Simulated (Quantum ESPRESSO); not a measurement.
# GdS: a ladder in the Hubbard U, part 2 of 3

Aim: see how far moments and order energies of GdS move with the Hubbard U, and what each rung costs.

Quantum ESPRESSO 7.5; PBE; plane waves with SSSP 1.3 efficiency PBE potentials, no spin-orbit coupling (settings of the first rung).

So far, largest spin moment in the atom's sphere (μB): step 2 (rung 1, start ferro +) 6.81; step 3 (rung 1, start antiferro q=(0,0,1/2) +-) 6.85; step 4 (rung 2, start ferro +) 6.90; step 5 (rung 2, start antiferro q=(0,0,1/2) +-) 6.96; step 6 (rung 3, start ferro +) 6.97.

**7. Rung 3, start antiferro q=(0,0,1/2) +-**

Level of this step: PBE with U = 3 eV on Gd f (atomic projectors); plane waves with SSSP 1.3 efficiency PBE potentials, no spin-orbit coupling (Quantum ESPRESSO).

pw.in reads:

```
&CONTROL
  calculation = 'scf'
  prefix = 'pwscf'
  outdir = './tmp'
  pseudo_dir = './pseudo'
  disk_io = 'nowf'
/
&SYSTEM
  ibrav = 0
  celldm(1) = 8
  nat = 4
  ntyp = 3
  ecutwfc = 50
  ecutrho = 400
  nbnd = 33
  occupations = 'smearing'
  smearing = 'fd'
  degauss = 0.00367493
  nspin = 2
  starting_magnetization(1) = 0.3889
  starting_magnetization(2) = -0.3889
  starting_magnetization(3) = 0
/
&ELECTRONS
  conv_thr = 8d-09
  electron_maxstep = 150
  mixing_beta = 0.3
/
ATOMIC_SPECIES
Gd1   157.2500 Gd.paw.z_18.atompaw.wentzcovitch.v1.2.upf
Gd2   157.2500 Gd.paw.z_18.atompaw.wentzcovitch.v1.2.upf
S      32.0600 s_pbe_v1.4.uspp.F.UPF
CELL_PARAMETERS alat
   0.0000000000000    0.6603644154313    0.6603644154313
   0.6603644154313    0.0000000000000    0.6603644154313
   1.3207288308625    1.3207288308625    0.0000000000000
ATOMIC_POSITIONS crystal
Gd1     0.0000000000    0.0000000000    0.0000000000
Gd2     0.0000000000    0.0000000000    0.5000000000
S       0.5000000000    0.5000000000    0.2500000000
S       0.5000000000    0.5000000000    0.7500000000
K_POINTS automatic
6 6 3 0 0 0
HUBBARD {atomic}
U Gd1-4f 3.0000
U Gd2-4f 3.0000
```

Started as:

```sh
OMP_NUM_THREADS=1 mpirun -n 2 pw.x -nk 2 -in pw.in > pw.out
```

What it wrote:

```text
     [... lines left out ...]
Program PWSCF v.7.5 starts
     [... lines left out ...]
     number of atoms/cell      =            4
     [... lines left out ...]
     number of electrons       =        48.00
     number of Kohn-Sham states=           33
     kinetic-energy cutoff     =      50.0000  Ry
     charge density cutoff     =     400.0000  Ry
     scf convergence threshold =      8.0E-09
     [... lines left out ...]
     12 Sym. Ops., with inversion, found
     [... lines left out ...]
     number of k points=    16  Fermi-Dirac smearing, width (Ry)=  0.0037
     [... lines left out ...]
     iteration # 17     ecut=    50.00 Ry     beta= 0.30
     [... lines left out ...]
     Magnetic moment per site  (integrated on atomic sphere of radius R)
     atom   1 (R=0.272)  charge= 15.1984  magn=  7.0244
     atom   2 (R=0.272)  charge= 15.1984  magn= -7.0244
     atom   3 (R=0.272)  charge=  5.2279  magn= -0.0000
     atom   4 (R=0.272)  charge=  5.2279  magn= -0.0000
     [... lines left out ...]
     Tr[ns(  1)] (up, down, total) =   7.00880  0.09734  7.10614
     [... lines left out ...]
     Tr[ns(  2)] (up, down, total) =   0.09734  7.00880  7.10614
     [... lines left out ...]
     the Fermi energy is    13.8998 ev
!    total energy              =   -1416.77841014 Ry
     estimated scf accuracy    <          4.0E-09 Ry
     smearing contrib. (-TS)   =      -0.00050396 Ry
     [... lines left out ...]
     total magnetization       =     0.00 Bohr mag/cell
     absolute magnetization    =    14.54 Bohr mag/cell
     convergence has been achieved in  17 iterations
```

It took 2.5 min on 2 MPI ranks of Arm Neoverse V2, shared host; peak memory 1 GiB; 4.9 min of CPU time.

Read from the output:

```
magnetization  : 0 μB
final state    : antiferromagnetic
largest moment : 7.024 μB
```

**8. Rung 4, start ferro +**

pw.in reads:

```
&CONTROL
  calculation = 'scf'
  prefix = 'pwscf'
  outdir = './tmp'
  pseudo_dir = './pseudo'
  disk_io = 'nowf'
/
&SYSTEM
  ibrav = 0
  celldm(1) = 8
  nat = 2
  ntyp = 2
  ecutwfc = 50
  ecutrho = 400
  nbnd = 22
  occupations = 'smearing'
  smearing = 'fd'
  degauss = 0.00367493
  nspin = 2
  starting_magnetization(1) = 0.3889
  starting_magnetization(2) = 0
/
&ELECTRONS
  conv_thr = 4d-09
  electron_maxstep = 150
  mixing_beta = 0.3
/
ATOMIC_SPECIES
Gd    157.2500 Gd.paw.z_18.atompaw.wentzcovitch.v1.2.upf
S      32.0600 s_pbe_v1.4.uspp.F.UPF
CELL_PARAMETERS alat
   0.0000000000000    0.6603644154313    0.6603644154313
   0.6603644154313    0.0000000000000    0.6603644154313
   0.6603644154313    0.6603644154313    0.0000000000000
ATOMIC_POSITIONS crystal
Gd      0.0000000000    0.0000000000    0.0000000000
S       0.5000000000    0.5000000000    0.5000000000
K_POINTS automatic
6 6 6 0 0 0
HUBBARD {atomic}
U Gd-4f 4.5000
```

What it wrote:

```text
     [... lines left out ...]
Program PWSCF v.7.5 starts
     [... lines left out ...]
     number of atoms/cell      =            2
     [... lines left out ...]
     number of electrons       =        24.00
     number of Kohn-Sham states=           22
     kinetic-energy cutoff     =      50.0000  Ry
     charge density cutoff     =     400.0000  Ry
     scf convergence threshold =      4.0E-09
     [... lines left out ...]
     48 Sym. Ops., with inversion, found
     [... lines left out ...]
     number of k points=    16  Fermi-Dirac smearing, width (Ry)=  0.0037
     [... lines left out ...]
     iteration # 11     ecut=    50.00 Ry     beta= 0.30
     [... lines left out ...]
     Magnetic moment per site  (integrated on atomic sphere of radius R)
     atom   1 (R=0.272)  charge= 15.1873  magn=  6.9991
     atom   2 (R=0.272)  charge=  5.2296  magn= -0.0453
     [... lines left out ...]
     Tr[ns(  1)] (up, down, total) =   7.00949  0.06244  7.07193
     [... lines left out ...]
     the Fermi energy is    14.0046 ev
!    total energy              =    -708.38314576 Ry
     estimated scf accuracy    <          1.2E-09 Ry
     smearing contrib. (-TS)   =      -0.00029625 Ry
     [... lines left out ...]
     total magnetization       =     7.08 Bohr mag/cell
     absolute magnetization    =     7.17 Bohr mag/cell
     convergence has been achieved in  11 iterations
```

Elapsed: 34 s, on 2 MPI ranks; peak memory 0.53 GiB; 67 s of CPU time.

Read from the output:

- magnetization: 7.078 μB
- final state: ferromagnetic
- largest moment: 6.999 μB

**9. Rung 4, start antiferro q=(0,0,1/2) +-**

pw.in reads:

```
&CONTROL
  calculation = 'scf'
  prefix = 'pwscf'
  outdir = './tmp'
  pseudo_dir = './pseudo'
  disk_io = 'nowf'
/
&SYSTEM
  ibrav = 0
  celldm(1) = 8
  nat = 4
  ntyp = 3
  ecutwfc = 50
  ecutrho = 400
  nbnd = 33
  occupations = 'smearing'
  smearing = 'fd'
  degauss = 0.00367493
  nspin = 2
  starting_magnetization(1) = 0.3889
  starting_magnetization(2) = -0.3889
  starting_magnetization(3) = 0
/
&ELECTRONS
  conv_thr = 8d-09
  electron_maxstep = 150
  mixing_beta = 0.3
/
ATOMIC_SPECIES
Gd1   157.2500 Gd.paw.z_18.atompaw.wentzcovitch.v1.2.upf
Gd2   157.2500 Gd.paw.z_18.atompaw.wentzcovitch.v1.2.upf
S      32.0600 s_pbe_v1.4.uspp.F.UPF
CELL_PARAMETERS alat
   0.0000000000000    0.6603644154313    0.6603644154313
   0.6603644154313    0.0000000000000    0.6603644154313
   1.3207288308625    1.3207288308625    0.0000000000000
ATOMIC_POSITIONS crystal
Gd1     0.0000000000    0.0000000000    0.0000000000
Gd2     0.0000000000    0.0000000000    0.5000000000
S       0.5000000000    0.5000000000    0.2500000000
S       0.5000000000    0.5000000000    0.7500000000
K_POINTS automatic
6 6 3 0 0 0
HUBBARD {atomic}
U Gd1-4f 4.5000
U Gd2-4f 4.5000
```

What it wrote:

```text
     [... lines left out ...]
Program PWSCF v.7.5 starts
     [... lines left out ...]
     number of atoms/cell      =            4
     [... lines left out ...]
     number of electrons       =        48.00
     number of Kohn-Sham states=           33
     kinetic-energy cutoff     =      50.0000  Ry
     charge density cutoff     =     400.0000  Ry
     scf convergence threshold =      8.0E-09
     [... lines left out ...]
     12 Sym. Ops., with inversion, found
     [... lines left out ...]
     number of k points=    16  Fermi-Dirac smearing, width (Ry)=  0.0037
     [... lines left out ...]
     iteration # 14     ecut=    50.00 Ry     beta= 0.30
     [... lines left out ...]
     Magnetic moment per site  (integrated on atomic sphere of radius R)
     atom   1 (R=0.272)  charge= 15.1906  magn=  7.0593
     atom   2 (R=0.272)  charge= 15.1905  magn= -7.0592
     atom   3 (R=0.272)  charge=  5.2294  magn= -0.0000
     atom   4 (R=0.272)  charge=  5.2294  magn= -0.0000
     [... lines left out ...]
     Tr[ns(  1)] (up, down, total) =   7.00945  0.06435  7.07380
     [... lines left out ...]
     Tr[ns(  2)] (up, down, total) =   0.06435  7.00945  7.07380
     [... lines left out ...]
     the Fermi energy is    13.9404 ev
!    total energy              =   -1416.77081103 Ry
     estimated scf accuracy    <          5.2E-09 Ry
     smearing contrib. (-TS)   =      -0.00043428 Ry
     [... lines left out ...]
     total magnetization       =     0.00 Bohr mag/cell
     absolute magnetization    =    14.63 Bohr mag/cell
     convergence has been achieved in  14 iterations
```

Elapsed: 2.1 min, on 2 MPI ranks; peak memory 1 GiB.

Read from the output:

```yaml
magnetization: 0 μB
final_state: antiferromagnetic
largest_moment: 7.059 μB
```

**10. Rung 5, start ferro +**

pw.in reads:

```
&CONTROL
  calculation = 'scf'
  prefix = 'pwscf'
  outdir = './tmp'
  pseudo_dir = './pseudo'
  disk_io = 'nowf'
/
&SYSTEM
  ibrav = 0
  celldm(1) = 8
  nat = 2
  ntyp = 2
  ecutwfc = 50
  ecutrho = 400
  nbnd = 22
  occupations = 'smearing'
  smearing = 'fd'
  degauss = 0.00367493
  nspin = 2
  starting_magnetization(1) = 0.3889
  starting_magnetization(2) = 0
/
&ELECTRONS
  conv_thr = 4d-09
  electron_maxstep = 150
  mixing_beta = 0.3
/
ATOMIC_SPECIES
Gd    157.2500 Gd.paw.z_18.atompaw.wentzcovitch.v1.2.upf
S      32.0600 s_pbe_v1.4.uspp.F.UPF
CELL_PARAMETERS alat
   0.0000000000000    0.6603644154313    0.6603644154313
   0.6603644154313    0.0000000000000    0.6603644154313
   0.6603644154313    0.6603644154313    0.0000000000000
ATOMIC_POSITIONS crystal
Gd      0.0000000000    0.0000000000    0.0000000000
S       0.5000000000    0.5000000000    0.5000000000
K_POINTS automatic
6 6 6 0 0 0
HUBBARD {atomic}
U Gd-4f 6.0000
```

What it wrote:

```text
     [... lines left out ...]
Program PWSCF v.7.5 starts
     [... lines left out ...]
     number of atoms/cell      =            2
     [... lines left out ...]
     number of electrons       =        24.00
     number of Kohn-Sham states=           22
     kinetic-energy cutoff     =      50.0000  Ry
     charge density cutoff     =     400.0000  Ry
     scf convergence threshold =      4.0E-09
     [... lines left out ...]
     48 Sym. Ops., with inversion, found
     [... lines left out ...]
     number of k points=    16  Fermi-Dirac smearing, width (Ry)=  0.0037
     [... lines left out ...]
     iteration # 11     ecut=    50.00 Ry     beta= 0.30
     [... lines left out ...]
     Magnetic moment per site  (integrated on atomic sphere of radius R)
     atom   1 (R=0.272)  charge= 15.1835  magn=  7.0118
     atom   2 (R=0.272)  charge=  5.2306  magn= -0.0506
     [... lines left out ...]
     Tr[ns(  1)] (up, down, total) =   7.00984  0.04521  7.05505
     [... lines left out ...]
     the Fermi energy is    14.0021 ev
!    total energy              =    -708.38078012 Ry
     estimated scf accuracy    <          5.3E-10 Ry
     smearing contrib. (-TS)   =      -0.00030302 Ry
     [... lines left out ...]
     total magnetization       =     7.08 Bohr mag/cell
     absolute magnetization    =     7.19 Bohr mag/cell
     convergence has been achieved in  11 iterations
```

Elapsed: 34 s, on 2 MPI ranks; peak memory 0.52 GiB; 67 s of CPU time.

This step gave:

```
magnetization  : 7.082 μB
final state    : ferromagnetic
largest moment : 7.012 μB
```

**11. Rung 5, start antiferro q=(0,0,1/2) +-**

pw.in reads:

```
&CONTROL
  calculation = 'scf'
  prefix = 'pwscf'
  outdir = './tmp'
  pseudo_dir = './pseudo'
  disk_io = 'nowf'
/
&SYSTEM
  ibrav = 0
  celldm(1) = 8
  nat = 4
  ntyp = 3
  ecutwfc = 50
  ecutrho = 400
  nbnd = 33
  occupations = 'smearing'
  smearing = 'fd'
  degauss = 0.00367493
  nspin = 2
  starting_magnetization(1) = 0.3889
  starting_magnetization(2) = -0.3889
  starting_magnetization(3) = 0
/
&ELECTRONS
  conv_thr = 8d-09
  electron_maxstep = 150
  mixing_beta = 0.3
/
ATOMIC_SPECIES
Gd1   157.2500 Gd.paw.z_18.atompaw.wentzcovitch.v1.2.upf
Gd2   157.2500 Gd.paw.z_18.atompaw.wentzcovitch.v1.2.upf
S      32.0600 s_pbe_v1.4.uspp.F.UPF
CELL_PARAMETERS alat
   0.0000000000000    0.6603644154313    0.6603644154313
   0.6603644154313    0.0000000000000    0.6603644154313
   1.3207288308625    1.3207288308625    0.0000000000000
ATOMIC_POSITIONS crystal
Gd1     0.0000000000    0.0000000000    0.0000000000
Gd2     0.0000000000    0.0000000000    0.5000000000
S       0.5000000000    0.5000000000    0.2500000000
S       0.5000000000    0.5000000000    0.7500000000
K_POINTS automatic
6 6 3 0 0 0
HUBBARD {atomic}
U Gd1-4f 6.0000
U Gd2-4f 6.0000
```

What it wrote:

```text
     [... lines left out ...]
Program PWSCF v.7.5 starts
     [... lines left out ...]
     number of atoms/cell      =            4
     [... lines left out ...]
     number of electrons       =        48.00
     number of Kohn-Sham states=           33
     kinetic-energy cutoff     =      50.0000  Ry
     charge density cutoff     =     400.0000  Ry
     scf convergence threshold =      8.0E-09
     [... lines left out ...]
     12 Sym. Ops., with inversion, found
     [... lines left out ...]
     number of k points=    16  Fermi-Dirac smearing, width (Ry)=  0.0037
     [... lines left out ...]
     iteration # 12     ecut=    50.00 Ry     beta= 0.30
     [... lines left out ...]
     Magnetic moment per site  (integrated on atomic sphere of radius R)
     atom   1 (R=0.272)  charge= 15.1867  magn=  7.0771
     atom   2 (R=0.272)  charge= 15.1867  magn= -7.0771
     atom   3 (R=0.272)  charge=  5.2304  magn= -0.0000
     atom   4 (R=0.272)  charge=  5.2304  magn= -0.0000
     [... lines left out ...]
     Tr[ns(  1)] (up, down, total) =   7.00983  0.04595  7.05578
     [... lines left out ...]
     Tr[ns(  2)] (up, down, total) =   0.04595  7.00983  7.05579
     [... lines left out ...]
     the Fermi energy is    13.9630 ev
!    total energy              =   -1416.76594632 Ry
     estimated scf accuracy    <          7.7E-10 Ry
     smearing contrib. (-TS)   =      -0.00042422 Ry
     [... lines left out ...]
     total magnetization       =    -0.00 Bohr mag/cell
     absolute magnetization    =    14.67 Bohr mag/cell
     convergence has been achieved in  12 iterations
```

Elapsed: 1.9 min, on 2 MPI ranks; peak memory 1 GiB.

Numbers from this step:

- magnetization: 0 μB
- final state: antiferromagnetic
- largest moment: 7.077 μB

**12. Rung 6, start ferro +**

pw.in reads:

```
&CONTROL
  calculation = 'scf'
  prefix = 'pwscf'
  outdir = './tmp'
  pseudo_dir = './pseudo'
  disk_io = 'nowf'
/
&SYSTEM
  ibrav = 0
  celldm(1) = 8
  nat = 2
  ntyp = 2
  ecutwfc = 50
  ecutrho = 400
  nbnd = 22
  occupations = 'smearing'
  smearing = 'fd'
  degauss = 0.00367493
  nspin = 2
  starting_magnetization(1) = 0.3889
  starting_magnetization(2) = 0
/
&ELECTRONS
  conv_thr = 4d-09
  electron_maxstep = 150
  mixing_beta = 0.3
/
ATOMIC_SPECIES
Gd    157.2500 Gd.paw.z_18.atompaw.wentzcovitch.v1.2.upf
S      32.0600 s_pbe_v1.4.uspp.F.UPF
CELL_PARAMETERS alat
   0.0000000000000    0.6603644154313    0.6603644154313
   0.6603644154313    0.0000000000000    0.6603644154313
   0.6603644154313    0.6603644154313    0.0000000000000
ATOMIC_POSITIONS crystal
Gd      0.0000000000    0.0000000000    0.0000000000
S       0.5000000000    0.5000000000    0.5000000000
K_POINTS automatic
6 6 6 0 0 0
HUBBARD {atomic}
U Gd-4f 7.5000
```

What it wrote:

```text
     [... lines left out ...]
Program PWSCF v.7.5 starts
     [... lines left out ...]
     number of atoms/cell      =            2
     [... lines left out ...]
     number of electrons       =        24.00
     number of Kohn-Sham states=           22
     kinetic-energy cutoff     =      50.0000  Ry
     charge density cutoff     =     400.0000  Ry
     scf convergence threshold =      4.0E-09
     [... lines left out ...]
     48 Sym. Ops., with inversion, found
     [... lines left out ...]
     number of k points=    16  Fermi-Dirac smearing, width (Ry)=  0.0037
     [... lines left out ...]
     iteration # 11     ecut=    50.00 Ry     beta= 0.30
     [... lines left out ...]
     Magnetic moment per site  (integrated on atomic sphere of radius R)
     atom   1 (R=0.272)  charge= 15.1815  magn=  7.0193
     atom   2 (R=0.272)  charge=  5.2314  magn= -0.0539
     [... lines left out ...]
     Tr[ns(  1)] (up, down, total) =   7.01010  0.03455  7.04464
     [... lines left out ...]
     the Fermi energy is    14.0017 ev
!    total energy              =    -708.37916908 Ry
     estimated scf accuracy    <          8.4E-10 Ry
     smearing contrib. (-TS)   =      -0.00032612 Ry
     [... lines left out ...]
     total magnetization       =     7.09 Bohr mag/cell
     absolute magnetization    =     7.20 Bohr mag/cell
     convergence has been achieved in  11 iterations
```

Run time: 34 s. Hardware: 2 MPI ranks; peak memory 0.46 GiB.

This step gave:

```yaml
magnetization: 7.086 μB
final_state: ferromagnetic
largest_moment: 7.019 μB
```

(Part 2 of 3 ends here.)

[Logs and program files are shortened in this print: banners, set-up blocks, solver, clock and traceback lines can be left out without a mark of their own.]

[Logs are printed without paths, hosts, clocks, repeated set-up lines and the standing remarks that a program may print on its own settings, such as how far it seeks lower states.]

[Hosts, paths, dates, database ids (printed as entryN), source tags and the programs' standing remarks are cut or masked in the printed files.]

[Where a cell is said to come from a database of computed structures, the database is the Materials Project.]
